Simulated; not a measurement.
## B_i (4-fold void) in BP (F-43m), charge +3

Wanted: the geometry of B_i (4-fold void) at charge +3 in BP (F-43m), and the states that it brings. We take a cell of 54 host atoms with 1 B put in.

Method: plane-wave PAW DFT, r2SCAN; relaxation and single points of a defect supercell at fixed charge in a uniform background.

## (1) The starting structure

The cell holds 55 atoms: 28 B and 27 P. Cell: a = 9.623 Å, b = 9.623 Å, c = 9.623 Å, α = 60.0°, β = 60.0°, γ = 60.0°. It derives from BP (space group F-43m). Nearest the centre at fractional (0.750, 0.083, 0.750): B55 at 0.00 Å, B41 at 1.96 Å, B5 at 1.96 Å, B37 at 1.96 Å, B47 at 1.96 Å, P52 at 2.27 Å, P36 at 2.27 Å, P54 at 2.27 Å. The cell carries charge +3.

Coordinates:

```xyz
55
Lattice="0.0000 6.8046 6.8046 6.8046 0.0000 6.8046 6.8046 6.8046 0.0000" Properties=species:S:1:pos:R:3 pbc="T T T"
B     0.0000    0.0000    0.0000
P     3.4023    3.4023    3.4023
B     2.2682    2.2682    0.0000
P     5.6705    5.6705    3.4023
B     4.5364    4.5364    0.0000
P     7.9386    7.9386    3.4023
B     2.2682    0.0000    2.2682
P     5.6705    3.4023    5.6705
B     4.5364    2.2682    2.2682
P     7.9386    5.6705    5.6705
B     6.8046    4.5364    2.2682
P    10.2068    7.9386    5.6705
B     4.5364    0.0000    4.5364
P     7.9386    3.4023    7.9386
B     6.8046    2.2682    4.5364
P    10.2068    5.6705    7.9386
B     9.0727    4.5364    4.5364
P    12.4750    7.9386    7.9386
B     0.0000    2.2682    2.2682
P     3.4023    5.6705    5.6705
B     2.2682    4.5364    2.2682
P     5.6705    7.9386    5.6705
B     4.5364    6.8046    2.2682
P     7.9386   10.2068    5.6705
B     2.2682    2.2682    4.5364
P     5.6705    5.6705    7.9386
B     4.5364    4.5364    4.5364
P     7.9386    7.9386    7.9386
B     6.8046    6.8046    4.5364
P    10.2068   10.2068    7.9386
B     4.5364    2.2682    6.8046
P     7.9386    5.6705   10.2068
B     6.8046    4.5364    6.8046
P    10.2068    7.9386   10.2068
B     9.0727    6.8046    6.8046
P    12.4750   10.2068   10.2068
B     0.0000    4.5364    4.5364
P     3.4023    7.9386    7.9386
B     2.2682    6.8046    4.5364
P     5.6705   10.2068    7.9386
B     4.5364    9.0727    4.5364
P     7.9386   12.4750    7.9386
B     2.2682    4.5364    6.8046
P     5.6705    7.9386   10.2068
B     4.5364    6.8046    6.8046
P     7.9386   10.2068   10.2068
B     6.8046    9.0727    6.8046
P    10.2068   12.4750   10.2068
B     4.5364    4.5364    9.0727
P     7.9386    7.9386   12.4750
B     6.8046    6.8046    9.0727
P    10.2068   10.2068   12.4750
B     9.0727    9.0727    9.0727
P    12.4750   12.4750   12.4750
B     5.6705   10.2068    5.6705
```

Known beforehand: the electronic dielectric constant, 9.31, and the static one, 9.42, computed on the host (DFPT, PBEsol, on the r2SCAN cell), and a cell off the functional's own equilibrium shifts the ionic part.

The cell's shortest repeat is 9.6 Å.

## (2) Geometry, r2SCAN

Random displacements of about 0.05 Å break the site symmetry at the start, so that the relaxation can reach a distorted minimum if there is one. Forces are taken on a 2×2×2 shifted mesh. The cell holds 3 electrons fewer than the neutral one, with a uniform background that keeps it neutral on the whole.

Contents of qp3.relax/input.yaml:

```yaml
crystal:
  lattice:
    - [0.0, 2.26818541, 2.26818541]
    - [2.26818541, 0.0, 2.26818541]
    - [2.26818541, 2.26818541, 0.0]
  atoms:
    - { symbol: B, position: [0.0, 0.0, 0.0] }
    - { symbol: P, position: [0.75, 0.75, 0.75] }
  supercell: [3, 3, 3]
  defects: [{ interstitial: { symbol: B, position: [0.75, 0.083333, 0.75] } }]
total_charge: 3
basis:
  ecutwfc: 500
  xc_grid: 2
hamiltonian:
  xc: r2scan
  pseudopotentials: { kind: paw, paw: { folder: soft_1 } }
kpoints:
  mp_grid: { grid: [2, 2, 2], shift: [0.5, 0.5, 0.5] }
scf:
  occupations: { method: fixed }
  max_iter: 100
output:
  forces: true
  charged_corrections: { epsilon: 9.31, static_epsilon: 9.42 }
relax:
  f_tol: 0.02
  max_steps: 80
  random_displacement: { amplitude: 0.05, seed: 4975 }
checkpoint:
  write: "../qp3.relax.run"
  compress: false
  write_wavefunctions: true
  write_every: 100000
```

On the command line:

```console
$ dft run input.yaml --threads 4 --pin off --max-ram 7536MiB --backend cpu --events-out ev --progress --plain --runs-dir out
```

Numbers of over 12 decimals in the logs are rounded to 6 here.

Log:

```text
[... repeated set-up lines and file paths are left out, and long positions are rounded to six places ...]
Engine: dft, x86_64-unknown-linux-gnu
Pseudopotentials: kind: paw
Pseudopotential: B, paw, valence charge 3, recommended cutoff 500 eV (meta_gga), soft_1/B.paw
Pseudopotential: P, paw, valence charge 5, recommended cutoff 500 eV (meta_gga), soft_1/P.paw
Functional definition: r2SCAN
  parameter k0 = 0.174
  parameter k1 = 0.065
  parameter a1 = 4.9479
  exchange = r2scan_x(k0 = k0, k1 = k1, a1 = a1)
  correlation = r2scan_c
Crystal: 55 atoms, lattice volume = 630.129 Å³
Basis set: ecut = 500 eV, 16049 PW (Γ), exchange–correlation on 144×144×144 points (8 copies of the dense FFT grid, shifted against one another)
Bands: 163, of which v1, the nominal top of the filled ones, is band 108 counted from 1 (107 counted from 0)
Symmetry: 1 space group operations
k-points: 4 of 8 (time reversal used)
Non-local potential: B, projectors of the file, l = 0: 2, l = 1: 2, l = 2: 1
Non-local potential: P, projectors of the file, l = 0: 2, l = 1: 2, l = 2: 1
PAW form: soft (Blöchl's): semilocal exchange-correlation on the pseudo side does not see the compensation charge
PAW frozen core: B, regenerated for the run's functional (the file was generated under x = pbe(κ = 0.804, μ = 0.219515), c = pbe(β = 0.066725))
PAW frozen core: P, regenerated for the run's functional (the file was generated under x = pbe(κ = 0.804, μ = 0.219515), c = pbe(β = 0.066725))
PAW one-centre angular grid: B, 302 points (default); XC on 223 of its mesh's 2233 points in the sphere
PAW one-centre angular grid: P, 302 points (default); XC on 160 Gauss nodes
Initial density: superposition of atomic densities (chi_scale 0.1, normalization cell, long waves kept (reshape's long-wave potential 0.02 eV rms))
Initial wavefunctions: pseudopotential atomic-orbital guess
Functional: x = r2scan, c = r2scan; τ floored in thin density (d = 2e-4 eV/Å³)
SCF iter   1: F=—  HF=-24939.305881 eV  |F-HF|=—  |Δ(HF+E_count)|=         —  Δρ=8.71e-2  dr2=5.35e1  dr2_τ=5.63e0  ethr=3.10e-3  ⟨swp⟩=5.2  Hψ=2312  notcnv=0  defer=206
preconditioner: auto → Resta (q_TF=auto, 2.282 Å⁻¹)  ε∞=4.5  [insulator: Δε(μ)=0.462 eV  Ē_g=11.636 eV  n_scr=136 (ndim 8)  ℏωp=21.7 eV  f_vac=0.000  ε∞_Penn≈4.5]
SCF iter   2: F=—  HF=-24928.982575 eV  |F-HF|=—  |Δ(HF+E_count)|=    1.03e1  Δρ=4.26e-2  dr2=1.12e1  dr2_τ=2.57e-1  ethr=3.10e-3  ⟨swp⟩=3.0  Hψ=1150  notcnv=0  defer=210
SCF iter   3: F=—  HF=-24927.946396 eV  |F-HF|=—  |Δ(HF+E_count)|=    1.04e0  Δρ=1.02e-2  dr2=8.61e-1  dr2_τ=2.74e-2  ethr=3.10e-3  ⟨swp⟩=3.0  Hψ=797  notcnv=0  defer=210
SCF iter   4: F=—  HF=-24927.943377 eV  |F-HF|=—  |Δ(HF+E_count)|=   3.02e-3  Δρ=2.28e-3  dr2=6.69e-2  dr2_τ=3.48e-3  ethr=3.98e-4  ⟨swp⟩=5.0  Hψ=954  notcnv=0  defer=212
SCF iter   5: F=—  HF=-24927.944655 eV  |F-HF|=—  |Δ(HF+E_count)|=   1.28e-3  Δρ=8.61e-4  dr2=2.97e-3  dr2_τ=2.08e-4  ethr=3.10e-5  ⟨swp⟩=4.0  Hψ=822  notcnv=0  defer=212
SCF iter   6: F=—  HF=-24927.945991 eV  |F-HF|=—  |Δ(HF+E_count)|=   1.34e-3  Δρ=1.09e-4  dr2=9.62e-5  dr2_τ=6.08e-6  ethr=1.37e-6  ⟨swp⟩=2.0  Hψ=1032  notcnv=0  defer=212
SCF iter   7: F=-24927.945990 eV  HF=-24927.945994 eV  |F-HF|=4.29e-6  |Δ(HF+E_count)|=   3.17e-6  Δρ=2.45e-5  dr2=6.91e-6  dr2_τ=2.97e-7  ethr=4.63e-9  ⟨swp⟩=6.0  Hψ=2214  notcnv=0
SCF 1 converged in 7 iterations: F = -24927.945990 eV  dr2 = 6.91e-6
  greatest PAW one-centre occupation: 0.767 electrons in one spin orbital (limit 2), on the P atom at site 39 (counted from 0), in its partial waves of l = 0
relax step   1: F+E_penalty+E_count = -24927.94598971 eV  Δ(F+E_penalty+E_count) = +0.000e0 eV  max|allowed force component| = 3.390e0 eV/Å  Δτ_max = 0.0000 Å  (7 SCF iters, dr2 threshold 1.00e-5 eV, accepted)
[... the SCF cycles and remarks between the steps are left out from here to the last step ...]
relax step   2: F+E_penalty+E_count = -24929.59703166 eV  Δ(F+E_penalty+E_count) = -1.651e0 eV  max|allowed force component| = 1.350e0 eV/Å  Δτ_max = 0.0831 Å  (5 SCF iters, dr2 threshold 1.00e-4 eV, accepted)
relax step   3: F+E_penalty+E_count = -24929.94962094 eV  Δ(F+E_penalty+E_count) = -3.526e-1 eV  max|allowed force component| = 2.764e-1 eV/Å  Δτ_max = 0.0496 Å  (4 SCF iters, dr2 threshold 1.00e-4 eV, accepted)
relax step   4: F+E_penalty+E_count = -24929.96641683 eV  Δ(F+E_penalty+E_count) = -1.680e-2 eV  max|allowed force component| = 7.279e-2 eV/Å  Δτ_max = 0.0143 Å  (4 SCF iters, dr2 threshold 4.77e-6 eV, accepted)
relax step   5: F+E_penalty+E_count = -24929.96728082 eV  Δ(F+E_penalty+E_count) = -8.640e-4 eV  max|allowed force component| = 2.643e-2 eV/Å  Δτ_max = 0.0040 Å  (5 SCF iters, accepted)
relax step   6: F+E_penalty+E_count = -24929.95891645 eV  Δ(F+E_penalty+E_count) = +8.364e-3 eV  max|allowed force component| = 9.864e-2 eV/Å  Δτ_max = 0.0276 Å  (6 SCF iters, rejected (line search))
relax step   7: F+E_penalty+E_count = -24929.96756992 eV  Δ(F+E_penalty+E_count) = -2.891e-4 eV  max|allowed force component| = 2.110e-2 eV/Å  Δτ_max = 0.0075 Å  (6 SCF iters, accepted)
SCF iter   1: F=—  HF=-24929.967987 eV  |F-HF|=—  |Δ(HF+E_count)|=         —  Δρ=1.55e-4  dr2=2.21e-4  dr2_τ=5.01e-5  ethr=1.39e-6  ⟨swp⟩=5.0  Hψ=1302  notcnv=0  defer=212
SCF iter   2: F=—  HF=-24929.967967 eV  |F-HF|=—  |Δ(HF+E_count)|=   1.99e-5  Δρ=7.82e-5  dr2=3.40e-5  dr2_τ=3.94e-7  ethr=1.02e-7  ⟨swp⟩=3.0  Hψ=1120  notcnv=0  defer=210
SCF iter   3: F=—  HF=-24929.967760 eV  |F-HF|=—  |Δ(HF+E_count)|=   2.07e-4  Δρ=1.92e-5  dr2=1.59e-6  dr2_τ=5.44e-8  ethr=1.57e-8  ⟨swp⟩=2.0  Hψ=861  notcnv=0  defer=199
SCF iter   4: F=-24929.967760 eV  HF=-24929.967760 eV  |F-HF|=1.33e-8  |Δ(HF+E_count)|=   1.72e-7  Δρ=3.64e-6  dr2=8.59e-8  dr2_τ=3.61e-9  ethr=4.63e-11  ⟨swp⟩=4.0  Hψ=2328  notcnv=0
SCF 8 converged in 4 iterations: F = -24929.967760 eV  dr2 = 8.59e-8
relax step   8: F+E_penalty+E_count = -24929.96776028 eV  Δ(F+E_penalty+E_count) = -1.904e-4 eV  max|allowed force component| = 1.711e-2 eV/Å  Δτ_max = 0.0050 Å  (4 SCF iters, accepted)
NSCF: frozen V_eff on 4 k-points
the band table was solved once a step of the walk had ended and its energy, with any forces and stress, was formed, with the checks that follow a solve (4040 applications of the Hamiltonian). They found nothing against the state; [...]
iter 1 solved again at ethr=3.99e-11 eV; its pass at ethr=3.10e-3 eV (dr2=8.62e-8 eV) is discarded
SCF iter   1: F=—  HF=-24929.967760 eV  |F-HF|=—  |Δ(HF+E_count)|=         —  Δρ=3.65e-6  dr2=8.62e-8  dr2_τ=3.62e-9  ethr=3.99e-11  ⟨swp⟩=1.0  Hψ=1820  notcnv=0
SCF iter   2: F=-24929.967760 eV  HF=-24929.967760 eV  |F-HF|=8.53e-9  |Δ(HF+E_count)|=   8.03e-9  Δρ=2.18e-6  dr2=1.97e-8  dr2_τ=2.82e-10  ethr=3.99e-11  ⟨swp⟩=4.2  Hψ=1701  notcnv=0
SCF 9 converged in 2 iterations: F = -24929.967760 eV  dr2 = 1.97e-8
NSCF: frozen V_eff on 4 k-points
the band table was solved once a step of the walk had ended and its energy, with any forces and stress, was formed, with the checks that follow a solve (2492 applications of the Hamiltonian). They found nothing against the state; [...]
SCF converged after 2 iterations
Free energy (F): -24929.967760 eV
Harris-Foulkes:  -24929.967760 eV  (|F-HF|=8.53e-9)
Internal energy: -24929.967760 eV  (E = F + TS)
E sigma→0 (E₀):  -24929.967760 eV
Fermi energy:    9.103330 eV
--- Per-component energies (eV) ---
  E_band       = 523.599852
  E_kinetic    = 3253.958088
  E_local      = -1626.616343  (includes V_loc(G=0)·N_el)
  E_nonlocal   = 1048.940025
  E_hartree    = 464.396984
  E_xc         = -2739.583392
  E_vxc        = -2938.717594  (∫ρ·V_xc dr)
  E_paw        = -17508.619790  (= ΣΔE_a)
  E_vpaw       = -276.189157  (= ΣTr[D̂ρ^β])
  E_aug_tail   = 0.000008  (compensation charges beyond the density's cutoff)
  E_vtau       = 133.430714  (kinetic-family band-sum trace: ∫τ·v_τ [+ j·A + Jᵃ·Aᵃ] dr)
  E_ewald      = -7819.474217
  E_core_change = -2.969123  (= ΣΔE_core)
  E_smearing   = -0.000000  (= −TS)
  E_closure    = -0.000000  (closes the sum)
  E_deformation_potential = 49.386443  (in the stress; not in F)
  Σ components = -24929.967760   (vs F -24929.967760, Δ=0.00e0)
--- Forces (eV/Å), atoms counted from 1 ---
  atom   1  B     -0.00426209    -0.00112531    -0.00610456
  atom   2  P      0.00559949    -0.00016129     0.00647751
  [... 2 atoms left out ...]
  atom   5  B      0.00296367    -0.00234116     0.00708049
  [... 16 atoms left out ...]
  atom  22  P      0.00985444    -0.00136574     0.00938789
  [... 1 atom left out ...]
  atom  24  P      0.00420137     0.00591526    -0.00237732
  [... 11 atoms left out ...]
  atom  36  P      0.00546506     0.00232648     0.00164916
  atom  37  B     -0.00138042    -0.00714420     0.00826081
  [... 3 atoms left out ...]
  atom  41  B      0.00182398    -0.00092901    -0.00931733
  [... 5 atoms left out ...]
  atom  47  B     -0.00169344    -0.00548152    -0.00401386
  [... 4 atoms left out ...]
  atom  52  P      0.00073123     0.00571866     0.00757103
  [... 1 atom left out ...]
  atom  54  P      0.00534966     0.00259469     0.00051646
  atom  55  B     -0.01712640    -0.00420702    -0.01155466
  max |Σ_I F_I| component: 1.11e-3 eV/Å
--- Charged-cell corrections in eV (Makov–Payne, q = +3.000 e, ε = 9.420) ---
  F (periodic)     = -24929.967760  (uncorrected; the corrections below are reported, never added to it)
  E_corr1          = +2.317447  (monopole, q²α_M/2εL)
  F Makov-Payne    = -24927.650313  (F + E_corr1; no measured alignment; for a localised charge, not one spread in a band: unchecked)
  no potential alignment in this run, which stands beside a crystal: run the host's input off dft write-host-input, and read the two finished runs by dft place-levels (neither reads a slab, a wire or a sheet, whose cell leaves a vacuum)
--- Band table (eV) ---
  k-point 0: bands = ["-7.2665", "-6.1259", "-5.4796", "-5.2660", [... 155 left out ...] "15.5276", "15.7784", "15.7897", "16.5923"]
  k-point 1: bands = ["-7.1360", "-6.2283", "-5.8830", "-5.5124", [... 155 left out ...] "15.6956", "15.7692", "15.7886", "15.9471"]
  [... further k-points left out ...]
--- Relaxed structure (8 steps of the walk, 7 accepted, 0 SCFs on fresh bases) ---
  F+E_penalty+E_count = -24929.96776028 eV   max|allowed force component| = 1.711e-2 eV/Å
  atoms:
    - { symbol: B, position: [0.001270, 0.001773, 0.000788] }
    - { symbol: P, position: [0.250045, 0.250739, 0.250574] }
    [... 2 atoms left out ...]
    - { symbol: B, position: [-0.004457, 0.001120, 0.668764] }
    [... 16 atoms left out ...]
    - { symbol: P, position: [0.578335, 0.255639, 0.578772] }
    [... 1 atom left out ...]
    - { symbol: P, position: [0.578001, 0.256520, 0.920940] }
    [... 11 atoms left out ...]
    - { symbol: P, position: [0.578413, 0.911455, 0.921728] }
    - { symbol: B, position: [0.669536, 0.001778, -0.006476] }
    [... 3 atoms left out ...]
    - { symbol: B, position: [0.668305, 0.000814, 0.668286] }
    [... 5 atoms left out ...]
    - { symbol: B, position: [0.667709, 0.330960, 0.667616] }
    [... 4 atoms left out ...]
    - { symbol: P, position: [0.921403, 0.911652, 0.579047] }
    [... 1 atom left out ...]
    - { symbol: P, position: [0.922331, 0.911089, 0.921897] }
    - { symbol: B, position: [0.749944, 0.085340, 0.749798] }
```

Wall time 2.7 min (4 threads of Intel Xeon Platinum 8375C at 2.90GHz (Ice Lake), shared host); peak memory 3 GiB.

The steps of the relaxation:

```
step  energy less that of the first step (eV)  largest force component (eV/Å)
   1                                   0.0000                          3.3902
   2                                  -1.6510                          1.3502
   3                                  -2.0036                          0.2764
   4                                  -2.0204                          0.0728
   5                                  -2.0213                          0.0264
   6                                  -2.0129                          0.0986
   7                                  -2.0216                          0.0211
   8                                  -2.0218                          0.0171
```

Relaxation step 6 was tried and not accepted.

The atoms that moved most (Å, from the sites as typed, ahead of the random displacement, the mean shift of all atoms taken out):

| atom | dx | dy | dz | length |
| --- | --- | --- | --- | --- |
| P54 | -0.004 | 0.074 | -0.002 | 0.074 |
| P24 | 0.072 | -0.008 | 0.005 | 0.072 |
| P36 | -0.003 | 0.001 | -0.072 | 0.072 |
| P40 | 0.007 | -0.005 | 0.066 | 0.067 |
| P22 | 0.006 | -0.065 | 0.002 | 0.066 |
| P52 | -0.065 | 0.003 | -0.004 | 0.065 |
| B37 | -0.034 | -0.025 | 0.029 | 0.051 |
| B13 | -0.024 | 0.018 | -0.022 | 0.037 |

The largest force component ends at 0.0171 eV/Å, within the tolerance of 0.02 eV/Å. The energy fell by 2.02 eV, counted from the randomly displaced start.

Neighbours of B55 at the end:

```csv
atom,distance (Å)
B37,1.915
B5,1.930
B47,1.930
B41,1.946
P40,2.324
P24,2.329
P22,2.331
P52,2.344
P54,2.344
P36,2.350
```

[end of part 1 of 2]

[Logs are printed without paths, hosts, clocks, repeated set-up lines and the standing remarks that a program may print on its own settings, such as how far it seeks lower states.]

[Hosts, paths, dates, database ids (printed as entryN), source tags and the programs' standing remarks are cut or masked in the printed files.]

[A defect's name tells the site on which it was built; relaxed atoms can leave that site.]

[For some hosts the program warned that the k-mesh of the response run may be too coarse for force constants and the static dielectric constant; such warnings are not shown here.]
